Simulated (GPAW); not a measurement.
**Mg K ELNES/XANES of Mg2Ge (Fm-3m) from DFT**

What does one-electron theory with a core hole give for the Mg K edge of Mg2Ge (Fm-3m)?

Program: GPAW 26.7.0. Level of theory: X-ray absorption from dipole matrix elements to empty bands, plane-wave PAW revPBE. Results are calculated unless marked as measured.

Most raw output is cut from this account.

The database entry behind the starting cell differs from later determinations by our own check (0.1 to 0.3 % short, probably kX units), so it need not match the best structure at ambient conditions.

**1. Starting point**

The structure is cubic, space group Fm-3m (No. 225). The conventional cell has a = 6.378 Å, b = 6.378 Å, c = 6.378 Å, α = 90.00°, β = 90.00°, γ = 90.00°. Nearest to Ge lie 8 Mg at 2.76 Å. Nearest to Mg lie 4 Ge at 2.76 Å. Farther neighbours are not listed.

Structure file:

```
Ge Mg
1.0
     0.00000    3.18900    3.18900
     3.18900    0.00000    3.18900
     3.18900    3.18900    0.00000
Ge Mg
1 2
Direct
  0.00000 0.00000 0.00000
  0.75000 0.75000 0.75000
  0.25000 0.25000 0.25000
```

**2. Ground state of the crystal**

A plain self-consistent run shows whether there is a gap, which decides the set-up of the core-hole run.

Contents of scf.py:

```python
import numpy as np
from ase import Atoms
from ase.parallel import parprint, paropen
from gpaw import GPAW, PW, FermiDirac, Mixer, MixerDif, setup_paths
from gpaw.test import gen
setup_paths.insert(0, '.')
gen('Mg', name='nch1s', xcname='revPBE', corehole=(1, 0, 0), write_xml=True)
from gpaw.mpi import world
world.barrier()

atoms = Atoms('GeMg2',
    cell=[[0, 3.189, 3.189],
     [3.189, 0, 3.189],
     [3.189, 3.189, 0]],
    scaled_positions=[[0, 0, 0],
     [0.75, 0.75, 0.75],
     [0.25, 0.25, 0.25]],
    pbc=True)
atoms.calc = calc = GPAW(legacy_gpaw=True, mode=PW(430), xc='revPBE', setups={1: 'nch1s'},
    kpts={'size': (7, 7, 7), 'gamma': True}, occupations=FermiDirac(0.05),
    charge=0, mixer=Mixer(0.1, 5, 50), maxiter=150,
    convergence={'density': 0.0001}, txt='scf.txt')
energy = atoms.get_potential_energy() + calc.get_reference_energy()
ef = calc.get_fermi_level()
out = dict(energy=energy, fermi=ef, forces=atoms.get_forces().tolist())
parprint(f'all-electron energy {energy:.4f} eV, Fermi level {ef:.4f} eV')
ev = np.array([[calc.get_eigenvalues(k, s) for k in range(len(calc.get_ibz_k_points()))] for s in range(calc.get_number_of_spins())])
out['homo'], out['lumo'], out['counts'] = ev[ev < ef].max(), ev[ev > ef].min(), sorted(set((ev < ef).sum((0, 2)).tolist()))
out['filled'] = (ev[:, 0] < ef).sum(1).tolist()
import json
with paropen('out.json', 'w') as f:
    json.dump(out, f)
```

Run with:

```bash
> OMP_NUM_THREADS=1 mpirun -n 4 gpaw python scf.py
```

Elapsed: 4.7 s, on 4 MPI ranks of Arm Neoverse V2, shared host; peak memory 0.18 GiB.

The mesh shows a gap of only 0.28 eV, so the system is treated as a metal and the core electron is put at the Fermi level (neutral cell).

**3. Spectrum without a core hole, Mg atom 2**

Without a hole the spectrum is the empty density of states of the right symmetry on the absorber, weighted by matrix elements. It needs only the small cell and serves as the baseline. The data set with a hole of occupation 0 only carries the core orbital.

The absorber has 4 Ge at 2.76 Å and 6 Mg at 3.19 Å (10-fold, site symmetry -43m).

Contents of xas.py:

```python
import numpy as np
from ase import Atoms
from ase.parallel import parprint, paropen
from gpaw import GPAW, PW, FermiDirac, Mixer, MixerDif, setup_paths
from gpaw.test import gen
setup_paths.insert(0, '.')
gen('Mg', name='nch1s', xcname='revPBE', corehole=(1, 0, 0), write_xml=True)
from gpaw.mpi import world
world.barrier()

atoms = Atoms('GeMg2',
    cell=[[0, 3.189, 3.189],
     [3.189, 0, 3.189],
     [3.189, 3.189, 0]],
    scaled_positions=[[0, 0, 0],
     [0.75, 0.75, 0.75],
     [0.25, 0.25, 0.25]],
    pbc=True)
atoms.calc = calc = GPAW(legacy_gpaw=True, mode=PW(430), xc='revPBE', setups={1: 'nch1s'},
    kpts={'size': (9, 9, 9), 'gamma': True}, occupations=FermiDirac(0.1),
    charge=0, mixer=Mixer(0.1, 5, 50), maxiter=150,
    convergence={'density': 0.0001}, txt='scf.txt')
energy = atoms.get_potential_energy() + calc.get_reference_energy()
ef = calc.get_fermi_level()
out = dict(energy=energy, fermi=ef, forces=atoms.get_forces().tolist())
parprint(f'all-electron energy {energy:.4f} eV, Fermi level {ef:.4f} eV')
ev = np.array([[calc.get_eigenvalues(k, s) for k in range(len(calc.get_ibz_k_points()))] for s in range(calc.get_number_of_spins())])
out['homo'], out['lumo'], out['counts'] = ev[ev < ef].max(), ev[ev > ef].min(), sorted(set((ev < ef).sum((0, 2)).tolist()))
out['filled'] = (ev[:, 0] < ef).sum(1).tolist()

from ase.units import Ha
from gpaw.xas import dipole_matrix_elements
nb = int(calc.get_number_of_electrons() / 2) + 42
top, nb = nb, nb + 8 + nb // 12
nscf = calc.fixed_density(kpts={'size': (6, 6, 6), 'gamma': True}, nbands=nb,
    convergence={'bands': top, 'eigenstates': 1e-5}, maxiter=60, txt='nscf.txt')
cell = atoms.cell.array
ops = [cell.T @ U.T @ np.linalg.inv(cell.T) for U in nscf.wfs.kd.symmetry.op_scc]
E = np.arange(-25, 34, 0.1)
fwhm = np.interp(E, [4, 25], [0.9, 3.5])
Y, X, zero, highest = 0, 0, 1e9, 1e9
for spin in range(nscf.get_number_of_spins()):
    wfs = nscf.wfs
    A = dipole_matrix_elements(wfs.setups[1])
    eps = np.zeros((wfs.kd.nibzkpts, nb))
    d = np.zeros((3, A.shape[1], wfs.kd.nibzkpts, nb), complex)
    for kpt in wfs.kpt_u:
        if kpt.s == spin and 1 in kpt.P_ani:
            eps[kpt.k] = kpt.eps_n * Ha
            d[:, :, kpt.k] = (kpt.weight * wfs.nspins / 2) ** 0.5 * np.inner(A, kpt.P_ani[1])
    world.sum(eps)
    world.sum(d)
    T = np.einsum('amkn,bmkn->abkn', d, d.conj()).real
    T = sum(np.einsum('ai,ijkn,bj->abkn', R, T, R) for R in ops) / len(ops)
    empty = eps > ef
    zero, highest = min(zero, eps[empty].min()), min(highest, eps[:, top - 1].min())
    lines = [(eps, T, empty)] if spin == 0 else lines + [(eps, T, empty)]
for eps, T, empty in lines:
    f = np.einsum('aakn->akn', T).reshape(3, -1)
    x = eps.ravel() - zero
    w = np.interp(x, E, fwhm) / 2.35482
    g = np.exp(-0.5 * ((E[:, None] - x) / w) ** 2) / (w * (2 * np.pi) ** 0.5)
    Y = Y + (f * empty.ravel()) @ g.T
    X = X + (f * ~empty.ravel()) @ g.T
out.update(E=E.round(2).tolist(), xas=Y.tolist(), xes=X.tolist(), zero=zero, valid=highest - zero, nk=len(eps), nb=nb)
for i in range(0, len(E), 10):
    parprint(f'{E[i]:7.2f}', *(f'{v:10.3e}' for v in Y[:, i]))
import json
with paropen('out.json', 'w') as f:
    json.dump(out, f)
```

Run with:

```bash
> OMP_NUM_THREADS=1 mpirun -n 4 gpaw python xas.py
```

Run time: 11 s. Hardware: 4 MPI ranks; peak memory 0.21 GiB.

The Mg K spectrum, Mg atom 2, no core hole (energy from the lowest empty level; intensity scaled to a mean of 1 over the first 20 eV):

```csv
E (eV),intensity
-2.0,0.00
-1.5,0.00
-1.0,0.00
-0.5,0.01
0.0,0.05
0.5,0.13
1.0,0.24
1.5,0.48
2.0,0.64
2.5,0.88
3.0,1.20
3.5,1.11
4.0,0.71
4.5,0.63
5.0,0.83
5.5,1.02
6.0,0.97
6.5,0.73
7.0,0.66
7.5,0.78
8.0,0.82
8.5,0.81
9.0,1.00
9.5,1.27
10.0,1.28
10.5,1.13
11.0,1.12
11.5,1.37
12.0,1.69
12.5,1.80
13.0,1.65
13.5,1.34
14.0,1.09
14.5,1.02
15.0,1.10
15.5,1.22
16.0,1.29
16.5,1.28
17.0,1.19
17.5,1.07
18.0,0.97
18.5,0.94
19.0,0.94
19.5,0.96
20.0,0.96
20.5,0.93
21.0,0.88
21.5,0.82
22.0,0.78
22.5,0.76
23.0,0.78
23.5,0.83
24.0,0.90
24.5,0.95
25.0,0.98
25.5,0.97
26.0,0.93
26.5,0.88
27.0,0.82
27.5,0.77
28.0,0.74
28.5,0.74
29.0,0.75
29.5,0.79
30.0,0.83
```

Main maxima below 24 eV (height): 3.2 eV (1.23), 5.7 eV (1.04), 9.8 eV (1.31), 12.5 eV (1.80) and 16.2 eV (1.30). A K edge sees empty p states on the absorber.

The same matrix elements for filled bands give the Mg K emission of Mg atom 2 (ground-state approximation; energy from the lowest empty level, largest value 1):

```csv
E (eV),emission
-24.00,0.00
-23.25,0.00
-22.50,0.00
-21.75,0.00
-21.00,0.00
-20.25,0.00
-19.50,0.00
-18.75,0.00
-18.00,0.00
-17.25,0.00
-16.50,0.00
-15.75,0.00
-15.00,0.00
-14.25,0.00
-13.50,0.00
-12.75,0.00
-12.00,0.00
-11.25,0.00
-10.50,0.00
-9.75,0.02
-9.00,0.16
-8.25,0.26
-7.50,0.03
-6.75,0.00
-6.00,0.00
-5.25,0.04
-4.50,0.29
-3.75,0.30
-3.00,0.49
-2.25,0.82
-1.50,0.91
-0.75,0.45
0.00,0.07
0.75,0.00
1.50,0.00
2.25,0.00
3.00,0.00
```

Emission maxima: -8.4 eV (0.29) and -1.8 eV (1.00).

**4. Reference energy of the supercell**

The photon energy needs a difference of total energies, so the cell and mesh of the coming hole run are first run without a hole.

scf.py: that of step 2 with these lines changed.

```diff
@@ -10,12 +10,27 @@
 
-atoms = Atoms('GeMg2',
-    cell=[[0, 3.189, 3.189],
-     [3.189, 0, 3.189],
-     [3.189, 3.189, 0]],
+atoms = Atoms('Ge6Mg12',
+    cell=[[3.189, 6.378, 3.189],
+     [6.378, -3.189, -3.189],
+     [3.189, 3.189, -6.378]],
     scaled_positions=[[0, 0, 0],
-     [0.75, 0.75, 0.75],
-     [0.25, 0.25, 0.25]],
+     [0.5, 0.16666667, 0.16666667],
+     [0, 0.33333333, 0.33333333],
+     [0.5, 0.5, 0.5],
+     [0, 0.66666667, 0.66666667],
+     [0.5, 0.83333333, 0.83333333],
+     [0.125, 0.375, 0.625],
+     [0.625, 0.54166667, 0.79166667],
+     [0.125, 0.70833333, 0.95833333],
+     [0.625, 0.875, 0.125],
+     [0.125, 0.04166667, 0.29166667],
+     [0.625, 0.20833333, 0.45833333],
+     [0.375, 0.125, 0.875],
+     [0.875, 0.29166667, 0.04166667],
+     [0.375, 0.45833333, 0.20833333],
+     [0.875, 0.625, 0.375],
+     [0.375, 0.79166667, 0.54166667],
+     [0.875, 0.95833333, 0.70833333]],
     pbc=True)
-atoms.calc = calc = GPAW(legacy_gpaw=True, mode=PW(430), xc='revPBE', setups={1: 'nch1s'},
-    kpts={'size': (7, 7, 7), 'gamma': True}, occupations=FermiDirac(0.05),
+atoms.calc = calc = GPAW(legacy_gpaw=True, mode=PW(430), xc='revPBE', setups={6: 'nch1s'},
+    kpts={'size': (3, 3, 3), 'gamma': True}, occupations=FermiDirac(0.1),
     charge=0, mixer=Mixer(0.1, 5, 50), maxiter=150,
```

Run with:

```bash
> OMP_NUM_THREADS=1 mpirun -n 4 gpaw python scf.py
```

Wall time 73 s (4 MPI ranks); peak memory 0.31 GiB; 4.9 min of CPU time.

Reference energy: -408081.182 eV with the cores included.

**5. Spectrum with XCH, Mg atom 2**

The holes are 7.8 Å apart. In GPAW the data set carries the hole's charge, so charge=0 means a charged cell and charge=-1 a neutral one. The excited electron is kept in the cell, where it fills the lowest empty states and screens the hole. After the field has converged, empty bands are computed with the density fixed and the dipole matrix elements are summed.

xas.py: that of step 3 with these lines changed.

```diff
@@ -6,3 +6,3 @@
 setup_paths.insert(0, '.')
-gen('Mg', name='nch1s', xcname='revPBE', corehole=(1, 0, 0), write_xml=True)
+gen('Mg', name='fch1s', xcname='revPBE', corehole=(1, 0, 1), write_xml=True)
 from gpaw.mpi import world
@@ -10,13 +10,28 @@
 
-atoms = Atoms('GeMg2',
-    cell=[[0, 3.189, 3.189],
-     [3.189, 0, 3.189],
-     [3.189, 3.189, 0]],
+atoms = Atoms('Ge6Mg12',
+    cell=[[3.189, 6.378, 3.189],
+     [6.378, -3.189, -3.189],
+     [3.189, 3.189, -6.378]],
     scaled_positions=[[0, 0, 0],
-     [0.75, 0.75, 0.75],
-     [0.25, 0.25, 0.25]],
+     [0.5, 0.16666667, 0.16666667],
+     [0, 0.33333333, 0.33333333],
+     [0.5, 0.5, 0.5],
+     [0, 0.66666667, 0.66666667],
+     [0.5, 0.83333333, 0.83333333],
+     [0.125, 0.375, 0.625],
+     [0.625, 0.54166667, 0.79166667],
+     [0.125, 0.70833333, 0.95833333],
+     [0.625, 0.875, 0.125],
+     [0.125, 0.04166667, 0.29166667],
+     [0.625, 0.20833333, 0.45833333],
+     [0.375, 0.125, 0.875],
+     [0.875, 0.29166667, 0.04166667],
+     [0.375, 0.45833333, 0.20833333],
+     [0.875, 0.625, 0.375],
+     [0.375, 0.79166667, 0.54166667],
+     [0.875, 0.95833333, 0.70833333]],
     pbc=True)
-atoms.calc = calc = GPAW(legacy_gpaw=True, mode=PW(430), xc='revPBE', setups={1: 'nch1s'},
-    kpts={'size': (9, 9, 9), 'gamma': True}, occupations=FermiDirac(0.1),
-    charge=0, mixer=Mixer(0.1, 5, 50), maxiter=150,
+atoms.calc = calc = GPAW(legacy_gpaw=True, mode=PW(430), xc='revPBE', setups={6: 'fch1s'},
+    kpts={'size': (3, 3, 3), 'gamma': True}, occupations=FermiDirac(0.1),
+    charge=-1, mixer=Mixer(0.1, 5, 50), maxiter=150,
     convergence={'density': 0.0001}, txt='scf.txt')
@@ -32,5 +47,5 @@
 from gpaw.xas import dipole_matrix_elements
-nb = int(calc.get_number_of_electrons() / 2) + 42
+nb = int(calc.get_number_of_electrons() / 2) + 234
 top, nb = nb, nb + 8 + nb // 12
-nscf = calc.fixed_density(kpts={'size': (6, 6, 6), 'gamma': True}, nbands=nb,
+nscf = calc.fixed_density(kpts={'size': (3, 3, 3), 'gamma': True}, nbands=nb,
     convergence={'bands': top, 'eigenstates': 1e-5}, maxiter=60, txt='nscf.txt')
@@ -38,3 +53,3 @@
 ops = [cell.T @ U.T @ np.linalg.inv(cell.T) for U in nscf.wfs.kd.symmetry.op_scc]
-E = np.arange(-25, 34, 0.1)
+E = np.arange(-6, 34, 0.1)
 fwhm = np.interp(E, [4, 25], [0.9, 3.5])
@@ -43,3 +58,3 @@
     wfs = nscf.wfs
-    A = dipole_matrix_elements(wfs.setups[1])
+    A = dipole_matrix_elements(wfs.setups[6])
     eps = np.zeros((wfs.kd.nibzkpts, nb))
@@ -47,5 +62,5 @@
     for kpt in wfs.kpt_u:
-        if kpt.s == spin and 1 in kpt.P_ani:
+        if kpt.s == spin and 6 in kpt.P_ani:
             eps[kpt.k] = kpt.eps_n * Ha
-            d[:, :, kpt.k] = (kpt.weight * wfs.nspins / 2) ** 0.5 * np.inner(A, kpt.P_ani[1])
+            d[:, :, kpt.k] = (kpt.weight * wfs.nspins / 2) ** 0.5 * np.inner(A, kpt.P_ani[6])
     world.sum(eps)
```

Run with:

```bash
> OMP_NUM_THREADS=1 mpirun -n 4 gpaw python xas.py
```

It took 4.8 min on 4 MPI ranks; peak memory 0.53 GiB.

The Mg K spectrum, Mg atom 2, excited-electron core hole (neutral cell) (energy from the lowest empty level; intensity scaled to a mean of 1 over the first 20 eV):

```csv
E (eV),intensity
-2.0,0.00
-1.0,0.00
0.0,0.33
1.0,1.10
2.0,1.74
3.0,1.01
4.0,1.01
5.0,1.00
6.0,1.07
7.0,0.94
8.0,0.98
9.0,1.64
10.0,1.36
11.0,1.17
12.0,1.07
13.0,0.92
14.0,0.81
15.0,0.77
16.0,0.72
17.0,0.70
18.0,0.69
19.0,0.64
20.0,0.56
21.0,0.54
22.0,0.59
23.0,0.69
24.0,0.72
25.0,0.65
26.0,0.56
27.0,0.52
28.0,0.56
29.0,0.63
30.0,0.69
31.0,0.74
```

Main maxima below 24 eV (height): 1.8 eV (1.77), 4.6 eV (1.09), 6.2 eV (1.09), 9.2 eV (1.66) and 23.8 eV (0.72). 

The total-energy difference is 1315.28 eV. One term is added: -12.99 eV, since the hole is spin-paired here and a spin-polarised one costs that much less in the free atom (computed apart). The photon energy is then 1302.29 eV. The tabulated edge of the element is 1303 eV. The functional leaves an error of a few eV in such absolute values.

**6. Spectrum with HCH, Mg atom 2**

The holes are 7.8 Å apart. The data set carries half a charge, which charge=0 leaves uncompensated but for the background. Half a hole is Slater's transition state, a compromise that weakens the attraction. After the field has converged, empty bands are computed with the density fixed and the dipole matrix elements are summed.

Changed against the first core-hole run: core hole from full to half.

xas.py: that of step 5 with these lines changed.

```diff
@@ -6,3 +6,3 @@
 setup_paths.insert(0, '.')
-gen('Mg', name='fch1s', xcname='revPBE', corehole=(1, 0, 1), write_xml=True)
+gen('Mg', name='hch1s', xcname='revPBE', corehole=(1, 0, 0.5), write_xml=True)
 from gpaw.mpi import world
@@ -33,5 +33,5 @@
     pbc=True)
-atoms.calc = calc = GPAW(legacy_gpaw=True, mode=PW(430), xc='revPBE', setups={6: 'fch1s'},
+atoms.calc = calc = GPAW(legacy_gpaw=True, mode=PW(430), xc='revPBE', setups={6: 'hch1s'},
     kpts={'size': (3, 3, 3), 'gamma': True}, occupations=FermiDirac(0.1),
-    charge=-1, mixer=Mixer(0.1, 5, 50), maxiter=150,
+    charge=0, mixer=Mixer(0.1, 5, 50), maxiter=150,
     convergence={'density': 0.0001}, txt='scf.txt')
```

Run time: 5 min. Hardware: 4 MPI ranks; peak memory 0.52 GiB; 20 min of CPU time.

```csv
E (eV),first run,this run
-2.0,0.00,0.00
-1.0,0.00,0.00
0.0,0.33,0.12
1.0,1.10,0.52
2.0,1.74,1.27
3.0,1.01,1.18
4.0,1.01,0.93
5.0,1.00,1.00
6.0,1.07,0.85
7.0,0.94,1.01
8.0,0.98,0.81
9.0,1.64,1.18
10.0,1.36,1.56
11.0,1.17,1.40
12.0,1.07,1.30
13.0,0.92,1.18
14.0,0.81,1.03
15.0,0.77,0.96
16.0,0.72,0.89
17.0,0.70,0.83
18.0,0.69,0.82
19.0,0.64,0.79
20.0,0.56,0.71
21.0,0.54,0.62
22.0,0.59,0.61
23.0,0.69,0.70
24.0,0.72,0.79
25.0,0.65,0.78
26.0,0.56,0.68
27.0,0.52,0.60
28.0,0.56,0.58
29.0,0.63,0.63
30.0,0.69,0.70
31.0,0.74,0.76
```

The scaled spectrum changes by 25 % r.m.s. A shift of +0.6 eV leaves 14 %. Another feature, at 9.9 eV (1.56), becomes the highest below 16 eV; the one at 1.8 eV (1.77) is now at 2.4 eV (1.43).

**7. Reference energy of the supercell**

The cell and mesh change for the next run, so it gets a reference energy of its own.

Contents of scf.py:

```python
import numpy as np
from ase import Atoms
from ase.parallel import parprint, paropen
from gpaw import GPAW, PW, FermiDirac, Mixer, MixerDif, setup_paths
from gpaw.test import gen
setup_paths.insert(0, '.')
gen('Mg', name='nch1s', xcname='revPBE', corehole=(1, 0, 0), write_xml=True)
from gpaw.mpi import world
world.barrier()

atoms = Atoms('Ge3Mg6',
    cell=[[0, -3.189, -3.189],
     [0, -3.189, 3.189],
     [-9.567, 0, 3.189]],
    scaled_positions=[[0, 0, 0],
     [0.66666667, 0.33333333, 0.33333333],
     [0.33333333, 0.66666667, 0.66666667],
     [0.25, 0.25, 0.5],
     [0.91666667, 0.58333333, 0.83333333],
     [0.58333333, 0.91666667, 0.16666667],
     [0.41666667, 0.08333333, 0.83333333],
     [0.08333333, 0.41666667, 0.16666667],
     [0.75, 0.75, 0.5]],
    pbc=True)
atoms.calc = calc = GPAW(legacy_gpaw=True, mode=PW(430), xc='revPBE', setups={3: 'nch1s'},
    kpts={'size': (4, 4, 4), 'gamma': True}, occupations=FermiDirac(0.1),
    charge=0, mixer=Mixer(0.1, 5, 50), maxiter=150,
    convergence={'density': 0.0001}, txt='scf.txt')
energy = atoms.get_potential_energy() + calc.get_reference_energy()
ef = calc.get_fermi_level()
out = dict(energy=energy, fermi=ef, forces=atoms.get_forces().tolist())
parprint(f'all-electron energy {energy:.4f} eV, Fermi level {ef:.4f} eV')
ev = np.array([[calc.get_eigenvalues(k, s) for k in range(len(calc.get_ibz_k_points()))] for s in range(calc.get_number_of_spins())])
out['homo'], out['lumo'], out['counts'] = ev[ev < ef].max(), ev[ev > ef].min(), sorted(set((ev < ef).sum((0, 2)).tolist()))
out['filled'] = (ev[:, 0] < ef).sum(1).tolist()
import json
with paropen('out.json', 'w') as f:
    json.dump(out, f)
```

Run with:

```bash
> OMP_NUM_THREADS=1 mpirun -n 4 gpaw python scf.py
```

It took 69 s on 4 MPI ranks; peak memory 0.41 GiB; 4.6 min of CPU time.

Reference energy: -204040.456 eV with the cores included.

[end of part 1 of 2]

[Logs are printed without paths, hosts, clocks, repeated set-up lines and the standing remarks that a program may print on its own settings, such as how far it seeks lower states.]

[Hosts, paths, dates, database ids (printed as entryN), source tags and the programs' standing remarks are cut or masked in the printed files.]

[Lists of maxima count a maximum above −3 eV only where it reaches 4 % of the highest in the window and stands out from its surroundings by 2 % of it (1.5 % where it reaches 55 %); shoulders and weaker maxima are passed over, and of the rest the first, up to two pre-edge ones and the few strongest are named.]
